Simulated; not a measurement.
# V_N-Sb_Al in AlN (F-43m), charge +1, part 2 of 2

Aim: the structure, spin and electronic states of V_N-Sb_Al in AlN (F-43m) with charge +1. The model is a cell of 54 host atoms with 1 site emptied and Sb put on another atom's site.

Plane-wave PAW DFT, r2SCAN; relaxation and single points of a defect supercell at fixed charge in a uniform background.

So far: The starting structure; Relaxing the atoms, r2SCAN.

### 3. Levels and charges at this geometry

Level of this step: plane-wave PAW DFT, r2SCAN; single point of a charged defect supercell on the structure relaxed with r2SCAN; PAW set soft_1.

The relaxed structure is kept and the sampling changed to a 2×2×2 shifted mesh. This run also reports how far each state near the gap is spread, and the spin density at the nuclei.

The sampling is now a 2×2×2 shifted mesh.

Contents of qp1_M2.point/input.yaml:

```yaml
crystal:
  checkpoint: "../qp1_M2.relax.run"
  host: checkpoint
total_charge: 1
basis:
  ecutwfc: 500
  xc_grid: 2
hamiltonian:
  xc: r2scan
  pseudopotentials: { kind: paw, paw: { folder: soft_1 } }
kpoints:
  mp_grid: { grid: [2, 2, 2], shift: [0.5, 0.5, 0.5] }
magnetization:
  spin_polarized: true
  initial_magnetization: 2
  spin_locking: { lock_magnetization: hard }
scf:
  occupations: { method: fermi_dirac, width: 0.01 }
  max_iter: 60
output:
  forces: true
  eigenvalues: true
  charged_corrections:
    epsilon: 4.64
    static_epsilon: 8.51
    defect_position: [0.375, 0.375, 0.541667]
  eigenstates: { localisation: true }
  populations: true
  efg: {}
checkpoint:
  read: "../qp1_M2.relax.run"
  write: "../qp1_M2.point.run"
  compress: false
  write_wavefunctions: false
  write_every: 100000
```

Launch:

```
$ dft run input.yaml --threads 4 --pin off --max-ram 7536MiB --backend cpu --events-out ev --progress --plain --runs-dir out
```

Numbers of over 12 decimals in the logs are rounded to 6 here.

Output:

```text
[...]
crystal.checkpoint: the structure is that of <dir>, a `relax` run, at its step 8: its result, under r2scan at a charge of 1 e; 53 atoms read, 0 with a starting moment; crystal.structure_sha256 for this input is
Sb: output.efg is read without spin–orbit coupling, which moves field gradients at and beside such atoms by some per cent and up to a factor of two; PAW files take it under magnetization.noncollinear and magnetization.spin_orbit
[...]
Crystal: 53 atoms, lattice volume = 563.102 Å³
Basis set: ecut = 500 eV, 14331 PW (Γ), exchange–correlation on 144×144×144 points (8 copies of the dense FFT grid, shifted against one another)
Bands: 165, of which v1, the nominal top of the filled ones, is band 111 counted from 1 (110 counted from 0)
Symmetry: 1 space group operations
[...]
k-points: 4 of 8 (time reversal used)
[...]
Stability of the state it starts from, as read at its close in the collinear treatment: not read, because the mixer in use, unlike msr1, does not test its closes by its own steps (another_mixer); its run was given moments
Starting moments: Σ|m| = 2 μB on 53 of 53 sites; this step starts from the density that it was given
[...]
SCF iter  11: F=-30641.137883 eV  HF=-30641.137883 eV  |F-HF|=3.55e-9  |Δ(HF+E_count)|=   4.39e-8  Δρ=9.27e-7 (↑8.30e-7 ↓9.27e-7)  dr2=1.39e-8  dr2_τ=1.06e-10  dr2_m=4.82e-10  M=2.000 μB ∫|m|=2.163 μB  ethr=3.78e-11  ⟨swp⟩=4.0  Hψ=3453  notcnv=0
SCF 1 converged in 11 iterations: F = -30641.137883 eV  dr2 = 1.39e-8
[...]
this state was not tested for a lower state beside it, because the mixer in use, unlike msr1, does not test its closes by its own steps (another_mixer; see scf.mixing.algorithm and scf.lower_state_search)
SCF converged after 11 iterations
Magnetization: 2.0000 μB (112.0000 up, 110.0000 down)
Absolute magnetization: 2.1740 μB (∫|ρ↑−ρ↓|, with the PAW one-centre terms)
[...]
Per-site moments (μB) at R_I (Å): [(0.00022421, 0.778379), (0.000164522, 0.775327), (0.00173708, 0.777351), [... 50 left out ...]
Free energy (F): -30641.137883 eV
[...]
Internal energy: -30641.137883 eV  (E = F + TS)
E sigma→0 (E₀):  -30641.137883 eV
Fermi energy:    10.075625 (↑ 10.075665, ↓ 8.652556) eV
[...]
--- Forces (eV/Å), atoms counted from 1 ---
  atom   1  Al     0.05265956     0.05166261     0.04762105
  atom   2  N     -0.04639120    -0.03155747    -0.02883451
  [... 9 atoms left out ...]
  atom  12  N     -0.02163687     0.08892025    -0.17054788
  [... 3 atoms left out ...]
  atom  16  N     -0.08207582    -0.05155903     0.02360041
  [... 7 atoms left out ...]
  atom  24  N      0.07814367    -0.09941606    -0.03031763
  [... 2 atoms left out ...]
  atom  27  Al     0.08582214    -0.07064247    -0.00127727
  atom  28  Sb    -0.06883250     0.02027178     0.16096064
  atom  29  N     -0.09621883    -0.10048183    -0.02098352
  [... 2 atoms left out ...]
  atom  32  Al     0.00785061    -0.05983597    -0.02984243
  atom  33  N     -0.06663015     0.00380266    -0.08993172
  [... 5 atoms left out ...]
  atom  39  N     -0.07634334     0.02905477    -0.01546073
  [... 4 atoms left out ...]
  atom  44  Al     0.02290315     0.07059531    -0.00514653
  [... 9 atoms left out ...]
  max |Σ_I F_I| component: 2.41e-2 eV/Å
--- PAW observables at the nuclei: V_zz in 10²¹ V/m², potentials from the cell's mean, atoms counted from 1 ---
  [... 22 lines on atoms farther from the defect left out ...]
  atom  12  N  V_zz =    +4.191592   η = 0.0609   by run symmetry: allowed
            electrostatic potential = -516.370951 V   contact ρ = 1412.386208 e/Å³   contact ρ_s (e/Å³): all electrons +0.704159, valence +0.772872
  [... 6 lines on atoms farther from the defect left out ...]
  atom  16  N  V_zz =    +1.027858   η = 0.2172   by run symmetry: allowed
[...]
atom  24  N  V_zz =    +3.779375   η = 0.0334   by run symmetry: allowed
[...]
atom  27  Al V_zz =    +4.344659   η = 0.1416   by run symmetry: allowed
[...]
atom  28  Sb V_zz =   +17.224228   η = 0.1053   by run symmetry: allowed
[...]
atom  29  N  V_zz =    +3.700113   η = 0.0988   by run symmetry: allowed
[...]
atom  32  Al V_zz =    +4.277479   η = 0.3126   by run symmetry: allowed
[...]
atom  33  N  V_zz =    +0.748976   η = 0.4645   by run symmetry: allowed
[...]
atom  39  N  V_zz =    +1.054815   η = 0.3676   by run symmetry: allowed
[...]
atom  44  Al V_zz =    +4.783406   η = 0.1858   by run symmetry: allowed
[...]
--- Charged-cell corrections in eV (Makov–Payne, q = +1.000 e, ε = 4.640 of the electrons, 8.510 with the ions) ---
[...]
E_corr1          = +0.542727  (monopole, q²α_M/2εL)
  F Makov-Payne    = n/a  (the rows are of the electrons' constant alone; dft place-levels tells what screens the charge)
[...]
--- Band table (eV; the first three rows and the last of 8) ---
[...]
[... further k-points left out ...]
--- Löwdin populations: 53 sites ---
  site symbol       q [e]    m [muB]
     0     Al      1.8747     0.0009
     1      N      6.0417     0.0007
  [... 9 atoms left out ...]
    11      N      5.9853     0.0881
  [... 3 atoms left out ...]
    15      N      6.0238     0.0142
  [... 7 atoms left out ...]
    23      N      5.9907     0.1427
  [... 2 atoms left out ...]
    26     Al      2.1165     0.2591
    27     Sb     13.7826     0.3419
    28      N      5.9958     0.1363
  [... 2 atoms left out ...]
    31     Al      2.1075     0.2693
    32      N      6.0290     0.0219
  [... 5 atoms left out ...]
    38      N      6.0245     0.0180
  [... 4 atoms left out ...]
    43     Al      2.0953     0.2285
  [... 9 atoms left out ...]
  spilling = 0.007902 (of n_electrons = 222.000000)
```

The job ended after 82 s (4 threads of Intel Xeon Platinum 8223CL at 3.00GHz (Skylake/Cascade Lake), shared host; peak memory 3.1 GiB).

Under r2SCAN at a 2×2×2 shifted mesh the largest force component on this structure is 0.17 eV/Å, so it isn't at rest in these settings.

States next to the filling edge at the first k-point, on the run's own zero (eigenstates.tsv). The participation number counts the atoms that a state is spread over, of 53; bands count from 0.

| spin | band | energy (eV) | occupation | participation | largest share on | share |
| --- | --- | --- | --- | --- | --- | --- |
| down | 104 | 6.554 | 1.00 | 25.0 | N47 | 0.09 |
| down | 105 | 6.581 | 1.00 | 31.1 | N6 | 0.05 |
| down | 106 | 6.651 | 1.00 | 31.7 | N49 | 0.05 |
| down | 107 | 6.654 | 1.00 | 30.8 | N41 | 0.06 |
| down | 108 | 6.880 | 1.00 | 26.1 | N14 | 0.07 |
| down | 109 | 6.890 | 1.00 | 25.9 | N37 | 0.07 |
| down | 110 | 10.720 | 0.00 | 10.7 | Sb28 | 0.22 |
| down | 111 | 11.137 | 0.00 | 12.0 | Sb28 | 0.18 |
| down | 112 | 11.150 | 0.00 | 10.4 | Sb28 | 0.23 |
| down | 113 | 12.101 | 0.00 | 46.0 | Al32 | 0.04 |
| down | 114 | 12.137 | 0.00 | 48.4 | Al32 | 0.04 |
| up | 106 | 6.620 | 1.00 | 29.9 | N18 | 0.06 |
| up | 107 | 6.627 | 1.00 | 30.4 | N49 | 0.06 |
| up | 108 | 6.859 | 1.00 | 24.9 | N14 | 0.07 |
| up | 109 | 6.871 | 1.00 | 24.7 | N37 | 0.08 |
| up | 110 | 9.563 | 1.00 | 10.8 | Sb28 | 0.22 |
| up | 111 | 9.787 | 1.00 | 11.6 | Sb28 | 0.16 |
| up | 112 | 10.769 | 0.00 | 10.2 | Sb28 | 0.23 |
| up | 113 | 11.774 | 0.00 | 29.1 | Al32 | 0.10 |
| up | 114 | 12.023 | 0.00 | 41.0 | Al44 | 0.06 |
| up | 115 | 12.072 | 0.00 | 46.4 | Sb28 | 0.04 |
| up | 116 | 12.490 | 0.00 | 37.6 | Sb28 | 0.08 |

Under r2SCAN at the first k-point of a 2×2×2 shifted mesh, the highest filled state is spin up, spread over 12 of 53 atoms, and the lowest empty one, 0.93 eV above it, is spin down, spread over 11 of 53 atoms.

Valence electrons by atom (Löwdin), nearest atoms first, with the excess over far atoms of the same element, which can also hold differences between inequivalent host sites (the log counts sites from 0):

| atom | distance from the centre (Å) | electrons | excess |
| --- | --- | --- | --- |
| Sb28 | 0.65 | 13.783 | - |
| N12 | 2.42 | 5.985 | -0.057 |
| Al27 | 2.46 | 2.116 | 0.239 |
| N29 | 2.47 | 5.996 | -0.046 |
| Al44 | 2.47 | 2.095 | 0.217 |
| Al32 | 2.49 | 2.108 | 0.230 |
| N24 | 2.53 | 5.991 | -0.051 |
| N39 | 3.22 | 6.024 | -0.018 |

The largest moments in the atoms' spheres: N24 0.11, N29 0.10, Sb28 0.09, N12 0.07, N31 0.04, N10 0.04 μB.

Contact couplings A = (2/3) μ0 ge μB gN μN ρs / (2S h), for each element's most abundant magnetic isotope:

| atom | isotope | distance from the centre (Å) | contact spin density (e/Å³) | A (MHz) |
| --- | --- | --- | --- | --- |
| Sb28 | 121Sb | 0.65 | 27.0 | 2157.4 |
| Al32 | 27Al | 2.49 | 1.30 | 112.2 |
| Al27 | 27Al | 2.46 | 1.14 | 98.3 |
| Al44 | 27Al | 2.47 | 0.946 | 81.7 |
| N29 | 14N | 2.47 | 0.963 | 23.0 |
| N24 | 14N | 2.53 | 0.784 | 18.8 |
| N12 | 14N | 2.42 | 0.704 | 16.9 |
| Al9 | 27Al | 4.98 | 0.160 | 13.8 |
| N10 | 14N | 3.27 | 0.400 | 9.6 |
| Al7 | 27Al | 3.91 | 0.111 | 9.6 |

From the caveats of place-levels on the r2SCAN run of this state at a 2×2×2 shifted mesh, each cut to its opening words:

- charge +1 (2 μB): it parts from the run at its places by a charge that spreads by about 1.6 Å along one vector (1.3 Å or more is wide), by its potential at epsilon 4.64, taken [...]
- charge +1 (2 μB): flagged: stability check not made

### 4. Summary of results

```
charge                                                                 : +1
total moment                                                           : 2.00 μB, locked in the input
energy over the lowest state of this charge, uncorrected               : 0.04 eV
energy gained in the first finished relaxation of this state as set up : 3.09 eV, from the randomly displaced start
largest displacement from the ideal sites                              : 0.32 Å
atoms nearest to the centre                                            : Sb 0.65, N 2.42, Al 2.46, N 2.47, Al 2.47, Al 2.49, N 2.53 Å
correction by place-levels, image charge and alignment (r2SCAN)        : 0.57 eV
highest filled state at the first k-point                              : spin up, spread over 12 of 53 atoms
lowest empty state at the first k-point                                : 0.93 eV above it, spin down, spread over 11 of 53 atoms
```

In words: At charge +1 the cell relaxes by 3.09 eV from its start (a figure that depends in part on that start) in its first finished relaxation; after the last one (r2SCAN) atoms stand up to 0.32 Å from the ideal sites; at the first k-point the highest filled state is spread over 12 of 53 atoms and the lowest empty one lies 0.93 eV above it. place-levels (r2SCAN) holds charge +1 at 0 μB (lowest) and 2 μB (0.07 eV over the lowest), and puts (+2/+1) at 2.21 eV and (+1/0) at 2.75 eV above the valence top, with a gap of 3.92 eV. Another run of this charge, with another spin or start, lies 0.04 eV lower under r2SCAN at a 2×2×2 shifted mesh, a margin that sampling or further relaxation can turn. The energy fell by 3.094 eV from the randomly displaced start; against the sites as typed, Sb28 ends farthest off, by 0.32 Å, once the mean shift is taken out. Keep in mind: r2SCAN makes the gap too small and tends to spread out bound carriers; spin–orbit coupling, which can matter with heavy atoms, is left out; force components of up to 0.17 eV/Å remain in a run at the final settings.

[Logs are printed without paths, hosts, clocks, repeated set-up lines and the standing remarks that a program may print on its own settings, such as how far it seeks lower states.]

[Hosts, paths, dates, database ids (printed as entryN), source tags and the programs' standing remarks are cut or masked in the printed files.]

[A defect's name tells the site on which it was built; relaxed atoms can leave that site.]

[For some hosts the program warned that the k-mesh of the response run may be too coarse for force constants and the static dielectric constant; such warnings are not shown here.]
